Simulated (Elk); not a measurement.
# Which kernel shows the exciton? All-electron spectra of InP (F-43m)

Aim: the absorption spectrum of InP (F-43m) from independent particles, RPA, two TDDFT kernels and the Bethe-Salpeter equation.

Main program and level: Elk 11.2.3 (patched build); PBE with a scissors shift, linear response and BSE, all-electron APW+lo.

The database entry behind the starting cell differs from later determinations by our own check (0.1 to 0.3 % short, probably kX units), so it need not match the best structure at ambient conditions.

## (1) The structure

The structure is cubic, space group F-43m (No. 216). The conventional cell has a = 5.861 Å, b = 5.861 Å, c = 5.861 Å, α = 90.00°, β = 90.00°, γ = 90.00°. Nearest to In lie 4 P at 2.54 Å. Nearest to P lie 4 In at 2.54 Å. Farther neighbours are not listed.

The cell and positions come from the Crystallography Open Database and are kept as given unless a step says otherwise.

## (2) Ground state

Contents of elk.in:

```
tasks
  0

xctype
  20

rgkmax
  8.5

gmaxvr
  18.0

lmaxapw
  10

lmaxo
  8

nxlo
  2

lorbcnd
  .true.

autolinengy
  .true.

tshift
  .false.

ngridk
  6 6 6

swidth
  0.0005

maxscl
  80

sppath
  './'

avec
  -0.0000000000 5.5378424082 5.5378424082
  5.5378424082 -0.0000000000 5.5378424082
  5.5378424082 5.5378424082 -0.0000000000

atoms
  2
  'In.in'
  1
  0.0000000000 0.0000000000 0.0000000000
  'P.in'
  1
  0.2500000000 0.2500000000 0.2500000000
```

On the command line:

```sh
> OMP_NUM_THREADS=8 elk > log
```

Numbers of over 12 decimals in the logs are rounded to 6 here.

The program printed:

```text
┌─────────────────────────┐
│ Elk code version 11.2.3 │
└─────────────────────────┘

All units are atomic (Hartree, Bohr, etc.)

┌─────────────────────────────────────────────────┐
│ Ground-state run starting from atomic densities │
└─────────────────────────────────────────────────┘

Lattice vectors :
  -0.000000000       5.537842408       5.537842408
   5.537842408      -0.000000000       5.537842408
   5.537842408       5.537842408      -0.000000000

Reciprocal lattice vectors :
 -0.5672954234      0.5672954234      0.5672954234
  0.5672954234     -0.5672954234      0.5672954234
  0.5672954234      0.5672954234     -0.5672954234

Unit cell volume      :    339.6657631
Brillouin zone volume :   0.7302773503

Muffin-tin inner radius fraction :   0.1000000000E-01

Nuclei treated as point charges

Species : 1 (In)
 parameters loaded from : In.in
 name : indium
 nuclear charge    :   -49.00000000
 electronic charge :    49.00000000
 atomic mass :    209300.4102
 muffin-tin radius :    2.570702446
 number of radial points in muffin-tin :   1193
 inner part over the whole radius :   0.9975627384E-02
 number on inner part of muffin-tin    :    850
 approximate nuclear radius :   0.8768807633E-04
 number of mesh points to nuclear radius :    427
 atomic positions (lattice), magnetic fields (Cartesian) :
  1 :   0.00000000  0.00000000  0.00000000    0.00000000  0.00000000  0.00000000

Species : 2 (P)
 parameters loaded from : P.in
 name : phosphorus
 nuclear charge    :   -15.00000000
 electronic charge :    15.00000000
 atomic mass :    56461.71230
 muffin-tin radius :    2.175209762
 number of radial points in muffin-tin :    793
 inner part over the whole radius :   0.9830389588E-02
 number on inner part of muffin-tin    :    553
 approximate nuclear radius :   0.6081821256E-04
 number of mesh points to nuclear radius :    249
 atomic positions (lattice), magnetic fields (Cartesian) :
  1 :   0.25000000  0.25000000  0.25000000    0.00000000  0.00000000  0.00000000

Total number of atoms per unit cell :    2
Total muffin-tin volume :    114.2727190
 ratio of muffin-tin to unit cell volume :   0.3364269568

Spin treatment :
 spin-unpolarised

Number of Bravais lattice symmetries :   48
Number of crystal symmetries         :   24
Crystal has no inversion symmetry
Complex Hermitian eigensolver will be used

k-point grid :      6     6     6
k-point offset :    0.000000000       0.000000000       0.000000000
k-point set is reduced with full crystal symmetry group
Total number of k-points :       22

Muffin-tin radius times maximum |G+k| :    8.500000000
 using average radius
Maximum |G+k| for APW functions       :    3.582030020
Maximum (1/2)|G+k|²                   :    6.415469532
Maximum |G| for potential and density :    18.00000000
Constant for pseudocharge density :   12
 order of it for each species :   19  19
[...]
core electron kinetic       :      6305.4300754853
 Coulomb                     :     -12565.933534776
 Coulomb potential           :     -10021.030004174
 nuclear-nuclear             :     -596.74385384230
 electron-nuclear            :     -13928.235056609
 Hartree                     :      1959.0453756760
 Madelung                    :     -7555.4185326883
 xc potential                :     -241.48197991806
 exchange                    :     -180.04117467059
 correlation                 :     -3.221622
 electron entropic           :    -0.10208111561600E-11
 total energy                :     -6225.7882984182

Difference between fixed linearisation and Fermi energies (dlefe) :  -0.1757837467

Density of states at Fermi energy :   0.1998766234E-06
 (states/Hartree/unit cell)

Estimated indirect band gap :   0.4913363235E-01
 from k-point 1 to k-point 1
Estimated direct band gap   :   0.4913363235E-01
 at k-point 1

Charges :
 core                        :    40.00000000
 valence                     :    24.00000000
 interstitial                :    3.224777825
 muffin-tins (core leakage)
  species : 1 (In)
   atom 1                    :    47.21741569     (  0.1591690381E-03)
  species : 2 (P)
   atom 1                    :    13.55780649     (  0.3555085926E-03)
 total in muffin-tins        :    60.77522217
 total calculated charge     :    63.99962059
 total charge                :    64.00000000
 error                       :   0.3794056078E-03

[... loops left out ...]

┌──────────────────┐
│ Loop number : 16 │
└──────────────────┘

Energies :
 Fermi                       :     0.177201
 sum of occupied eigenvalues :     -3733.3481166548
 electron kinetic            :      6524.2152880378
 core electron kinetic       :      6304.8943497028
 Coulomb                     :     -12566.324553581
 Coulomb potential           :     -10018.720982524
 nuclear-nuclear             :     -596.74385384230
 electron-nuclear            :     -13931.121531967
 Hartree                     :      1961.5408322283
 Madelung                    :     -7556.9640623192
 xc potential                :     -238.84242216831
 exchange                    :     -180.04311060093
 correlation                 :     -3.225109
 electron entropic           :    -0.10215182054953E-11
 total energy                :     -6225.3774849510

Difference between fixed linearisation and Fermi energies (dlefe) :  -0.1762695256

Density of states at Fermi energy :   0.1998768003E-06
 (states/Hartree/unit cell)

Estimated indirect band gap :   0.2607872481E-01
 from k-point 1 to k-point 1
Estimated direct band gap   :   0.2607872481E-01
 at k-point 1

Charges :
 core                        :    40.00000000
 valence                     :    24.00000000
 interstitial                :    3.294938952
 muffin-tins (core leakage)
  species : 1 (In)
   atom 1                    :    47.40885940     (  0.1535054960E-03)
  species : 2 (P)
   atom 1                    :    13.29620164     (  0.3615130865E-03)
 total in muffin-tins        :    60.70506105
 total calculated charge     :    63.99960297
 total charge                :    64.00000000
 error                       :   0.3970258404E-03

┌──────────────────────────────┐
│ Self-consistent loop stopped │
└──────────────────────────────┘

Warning : core states of species 1 leak from the muffin-tin :   0.1535054960E-03

Warning : core states of species 2 leak from the muffin-tin :   0.3615130865E-03

Wrote STATE.OUT
```

Wall time 12 s (8 threads of Arm Neoverse V2, shared host); peak memory 0.22 GiB.

Gap 0.71 eV, least direct gap 0.71 eV on this mesh.

## (3) TB09 potential

The TB09 potential is fitted to give wider gaps than a GGA at the cost of a density functional; the difference of the two least direct gaps sets the scissors shift.

elk.in: that of step 2 with these lines changed.

```diff
@@ -4,3 +4,3 @@
 xctype
-  20
+  100 208 12
 
@@ -18,9 +18,3 @@
 
-nxlo
-  2
-
 lorbcnd
-  .true.
-
-autolinengy
   .true.
@@ -37,3 +31,12 @@
 maxscl
-  80
+  35
+
+mixtype
+  3
+
+epspot
+  1.e-5
+
+epsengy
+  1.0
```

On the command line:

```sh
> OMP_NUM_THREADS=8 elk > log
```

The program printed:

```text
┌─────────────────────────┐
│ Elk code version 11.2.3 │
└─────────────────────────┘

All units are atomic (Hartree, Bohr, etc.)

┌─────────────────────────────────────────────────┐
│ Ground-state run starting from atomic densities │
└─────────────────────────────────────────────────┘

Lattice vectors :
  -0.000000000       5.537842408       5.537842408
   5.537842408      -0.000000000       5.537842408
   5.537842408       5.537842408      -0.000000000

Reciprocal lattice vectors :
 -0.5672954234      0.5672954234      0.5672954234
[...]
species : 2 (P)
   atom 1                    :    13.34758633     (  0.3262480998E-03)
 total in muffin-tins        :    60.70330750
 total calculated charge     :    63.99968810
 total charge                :    64.00000000
 error                       :   0.3118990988E-03

Tran-Blaha '09 constant c :    1.220575875

┌──────────────────────────────┐
│ Self-consistent loop stopped │
└──────────────────────────────┘

Warning : core states of species 1 leak from the muffin-tin :   0.1447613575E-03

Warning : core states of species 2 leak from the muffin-tin :   0.3262480998E-03

Wrote STATE.OUT
[key lines of the parts left out:]
total energy                :     -6041.8685935852
```

Wall time 42 s (8 threads); peak memory 0.28 GiB.

Gap 1.71 eV, least direct gap 1.71 eV on this mesh. The potential's own target was not met, but the gap had settled. The shift taken is 0.998 eV.

## (4) Shifted mesh for spectra

Spectra converge faster on a mesh shifted off the symmetry points, so the states are solved again there.

elk.in: that of step 3 with these lines changed.

```diff
@@ -4,3 +4,3 @@
 xctype
-  100 208 12
+  20
 
@@ -18,3 +18,9 @@
 
+nxlo
+  2
+
 lorbcnd
+  .true.
+
+autolinengy
   .true.
@@ -25,3 +31,3 @@
 ngridk
-  6 6 6
+  4 4 4
 
@@ -31,12 +37,9 @@
 maxscl
-  35
+  80
 
-mixtype
-  3
+vkloff
+  0.05 0.15 0.25
 
-epspot
-  1.e-5
-
-epsengy
-  1.0
+nempty
+  10
```

On the command line:

```sh
> OMP_NUM_THREADS=8 elk > log
```

The program printed:

```text
┌─────────────────────────┐
│ Elk code version 11.2.3 │
└─────────────────────────┘

All units are atomic (Hartree, Bohr, etc.)

┌─────────────────────────────────────────────────┐
│ Ground-state run starting from atomic densities │
└─────────────────────────────────────────────────┘

Lattice vectors :
  -0.000000000       5.537842408       5.537842408
   5.537842408      -0.000000000       5.537842408
   5.537842408       5.537842408      -0.000000000

Reciprocal lattice vectors :
 -0.5672954234      0.5672954234      0.5672954234
[...]
species : 1 (In)
   atom 1                    :    47.40829475     (  0.1534979502E-03)
  species : 2 (P)
   atom 1                    :    13.29988195     (  0.3617411561E-03)
 total in muffin-tins        :    60.70817670
 total calculated charge     :    63.99959768
 total charge                :    64.00000000
 error                       :   0.4023168758E-03

┌──────────────────────────────┐
│ Self-consistent loop stopped │
└──────────────────────────────┘

Warning : core states of species 1 leak from the muffin-tin :   0.1534979502E-03

Warning : core states of species 2 leak from the muffin-tin :   0.3617411561E-03

Wrote STATE.OUT
[key lines of the parts left out:]
total energy                :     -6225.3757889234
```

The job ended after 25 s (8 threads; peak memory 0.24 GiB; 2.8 min of CPU time).

Gap 1.18 eV, least direct gap 1.18 eV on this mesh.

## (5) Independent particles

The simplest spectrum: a sum over transitions, no local fields.

elk.in: that of step 4 with these lines changed.

```diff
@@ -1,3 +1,4 @@
 tasks
-  0
+  120
+  121
 
@@ -33,8 +34,2 @@
 
-swidth
-  0.0005
-
-maxscl
-  80
-
 vkloff
@@ -44,2 +39,20 @@
   10
+
+swidth
+  0.00551
+
+scissor
+  0.03667
+
+gmaxrf
+  2.5
+
+wplot
+  214 100 0
+  0.0 0.3935
+
+optcomp
+  1 1
+  2 2
+  3 3
```

On the command line:

```sh
> OMP_NUM_THREADS=8 elk > log
```

The program printed:

```text
┌─────────────────────────────────┐
│ Elk code version 11.2.3 started │
└─────────────────────────────────┘

Info(readinput): the functional depends on the density's gradient
 muffin-tin radial points multiplied by    2.00000
 (not where nrmtscf is given)

┌────────────────────┐
│ Current task : 120 │
└────────────────────┘
Info(checkmt): changed muffin-tin radius of species 1 (In) from   2.6000 to   2.5707
Info(checkmt): changed muffin-tin radius of species 2 (P) from   2.2000 to   2.1752

Info(genpmat): 1 of 64 k-points
Info(genpmat): 2 of 64 k-points
[... further progress lines ...]

Info(writepmat):
 momentum matrix elements written to file PMAT.OUT

┌────────────────────┐
│ Current task : 121 │
└────────────────────┘
Info(dielectric): 1 of 64 k-points
Info(dielectric): 3 of 64 k-points
[... further progress lines ...]

Info(dielectric):
 dielectric tensor written to EPSILON_ij.OUT
 optical conductivity written to SIGMA_ij.OUT
 for components
  i = 1, j = 1
  i = 2, j = 2
  i = 3, j = 3

┌──────────────────┐
│ Elk code stopped │
└──────────────────┘
```

Elapsed: 1.3 s, on 8 threads; peak memory 0.16 GiB.

ε(0) = 11.75, tallest peak 35.4 at 5.30 eV.

## (6) RPA with local fields

Local fields come in through the Hartree kernel.

elk.in: that of step 5 with these lines changed.

```diff
@@ -1,4 +1,3 @@
 tasks
-  120
-  121
+  320
 
@@ -47,3 +46,3 @@
 gmaxrf
-  2.5
+  1.5
 
@@ -57,2 +56,5 @@
   3 3
+
+fxctype
+  1
```

On the command line:

```sh
> OMP_NUM_THREADS=8 elk > log
```

The program printed:

```text
┌─────────────────────────────────┐
│ Elk code version 11.2.3 started │
└─────────────────────────────────┘

Info(readinput): the functional depends on the density's gradient
 muffin-tin radial points multiplied by    2.00000
 (not where nrmtscf is given)

┌────────────────────┐
│ Current task : 320 │
└────────────────────┘
Info(checkmt): changed muffin-tin radius of species 1 (In) from   2.6000 to   2.5707
Info(checkmt): changed muffin-tin radius of species 2 (P) from   2.2000 to   2.1752
Info(tddftlr): 1 of 64 k-points
Info(tddftlr): 5 of 64 k-points
[... further progress lines ...]

Info(tddftlr):
 Dielectric tensor written to EPSILON_TDDFT_ij.OUT
 Inverse written to EPSINV_TDDFT_ij.OUT
 Macroscopic part written to EPSM_TDDFT_ij.OUT
 for components
  i = 1, j = 1
  i = 2, j = 2
  i = 3, j = 3

 Faraday angle parameters Δδ and Δβ written to FARADAY.OUT
 MOKE Kerr angle written to KERR_TDDFT.OUT
 Magnetic linear dichroism (MLD) spectrum written to MLD.OUT

 Note that the q-vector is zero and therefore the head of the
 tensor is a 3 × 3 matrix and the wings are 3 × ngrf matrices

┌──────────────────┐
│ Elk code stopped │
└──────────────────┘
```

Run time: 2.5 s. Hardware: 8 threads; peak memory 0.17 GiB; 17 s of CPU time.

ε(0) = 11.14, tallest peak 30.1 at 5.35 eV.

## (7) Bootstrap kernel

The bootstrap kernel is long-ranged and tied to the screening, and can bind an exciton.

elk.in: that of step 6 with these lines changed.

```diff
@@ -58,3 +58,3 @@
 fxctype
-  1
+  210
```

On the command line:

```sh
> OMP_NUM_THREADS=8 elk > log
```

The program printed:

```text
┌─────────────────────────────────┐
│ Elk code version 11.2.3 started │
└─────────────────────────────────┘

Info(readinput): the functional depends on the density's gradient
 muffin-tin radial points multiplied by    2.00000
 (not where nrmtscf is given)

┌────────────────────┐
│ Current task : 320 │
└────────────────────┘
Info(checkmt): changed muffin-tin radius of species 1 (In) from   2.6000 to   2.5707
Info(checkmt): changed muffin-tin radius of species 2 (P) from   2.2000 to   2.1752
Info(tddftlr): 1 of 64 k-points
Info(tddftlr): 2 of 64 k-points
[...]
Info(tddftlr): done 10 bootstrap iterations
 head of matrix v⁻¹⸍² f_xc v⁻¹⸍² :   0.7742978274E-01
  multiplied by -4π gives α :  -0.9730113465

Info(tddftlr):
 Dielectric tensor written to EPSILON_TDDFT_ij.OUT
 Inverse written to EPSINV_TDDFT_ij.OUT
 Macroscopic part written to EPSM_TDDFT_ij.OUT
 for components
  i = 1, j = 1
  i = 2, j = 2
  i = 3, j = 3

 Faraday angle parameters Δδ and Δβ written to FARADAY.OUT
 MOKE Kerr angle written to KERR_TDDFT.OUT
 Magnetic linear dichroism (MLD) spectrum written to MLD.OUT

 Note that the q-vector is zero and therefore the head of the
 tensor is a 3 × 3 matrix and the wings are 3 × ngrf matrices

┌──────────────────┐
│ Elk code stopped │
└──────────────────┘
```

Wall time 2.5 s (8 threads); peak memory 0.17 GiB; 17 s of CPU time.

ε(0) = 11.97, tallest peak 29.9 at 5.30 eV.

## (8) Adiabatic LDA kernel

A local kernel lacks the 1/q² term that binds excitons in a solid.

elk.in: that of step 7 with these lines changed.

```diff
@@ -58,3 +58,3 @@
 fxctype
-  210
+  3
```

On the command line:

```sh
> OMP_NUM_THREADS=8 elk > log
```

The program printed:

```text
┌─────────────────────────────────┐
│ Elk code version 11.2.3 started │
└─────────────────────────────────┘

Info(readinput): the functional depends on the density's gradient
 muffin-tin radial points multiplied by    2.00000
 (not where nrmtscf is given)

┌────────────────────┐
│ Current task : 320 │
└────────────────────┘
Info(checkmt): changed muffin-tin radius of species 1 (In) from   2.6000 to   2.5707
Info(checkmt): changed muffin-tin radius of species 2 (P) from   2.2000 to   2.1752
Info(tddftlr): 1 of 64 k-points
Info(tddftlr): 2 of 64 k-points
[... further progress lines ...]

Info(tddftlr):
 Dielectric tensor written to EPSILON_TDDFT_ij.OUT
 Inverse written to EPSINV_TDDFT_ij.OUT
 Macroscopic part written to EPSM_TDDFT_ij.OUT
 for components
  i = 1, j = 1
  i = 2, j = 2
  i = 3, j = 3

 Faraday angle parameters Δδ and Δβ written to FARADAY.OUT
 MOKE Kerr angle written to KERR_TDDFT.OUT
 Magnetic linear dichroism (MLD) spectrum written to MLD.OUT

 Note that the q-vector is zero and therefore the head of the
 tensor is a 3 × 3 matrix and the wings are 3 × ngrf matrices

┌──────────────────┐
│ Elk code stopped │
└──────────────────┘
```

Elapsed: 4.2 s, on 8 threads; peak memory 0.17 GiB.

ε(0) = 11.29, tallest peak 31.3 at 5.30 eV.

## (9) Inverse dielectric matrix

The static inverse dielectric matrix screens the electron-hole attraction in the next steps.

elk.in: that of step 8 with these lines changed.

```diff
@@ -1,3 +1,3 @@
 tasks
-  320
+  180
 
@@ -46,3 +46,3 @@
 gmaxrf
-  1.5
+  2.5
 
@@ -56,5 +56,2 @@
   3 3
-
-fxctype
-  3
```

On the command line:

```sh
> OMP_NUM_THREADS=8 elk > log
```

The program printed:

```text
┌─────────────────────────────────┐
│ Elk code version 11.2.3 started │
└─────────────────────────────────┘

Info(readinput): the functional depends on the density's gradient
 muffin-tin radial points multiplied by    2.00000
 (not where nrmtscf is given)

┌────────────────────┐
│ Current task : 180 │
└────────────────────┘
Info(checkmt): changed muffin-tin radius of species 1 (In) from   2.6000 to   2.5707
Info(checkmt): changed muffin-tin radius of species 2 (P) from   2.2000 to   2.1752

Info(epsinv): 1 of 10 q-points
Info(epsinv): 2 of 10 q-points
[... further progress lines ...]

Info(writeepsinv):
 inverse RPA dielectric function, ϵ⁻¹(G,G',q,w), written to EPSINV.OUT

┌──────────────────┐
│ Elk code stopped │
└──────────────────┘
```

Wall time 43 s (8 threads); peak memory 0.18 GiB; 5.2 min of CPU time.

(Continued in part 2 of 2.)

[Paths, hosts, dates, memory and timing lines, banners, echoed tables and standing remarks are left out of the program output.]

[Logs are printed without paths, hosts, clocks, repeated set-up lines and the standing remarks that a program may print on its own settings, such as how far it seeks lower states.]

[Runs of the session that timed out or met a known fault of the program may be left out.]

[Hosts, paths, dates, database ids (printed as entryN), source tags and the programs' standing remarks are cut or masked in the printed files.]
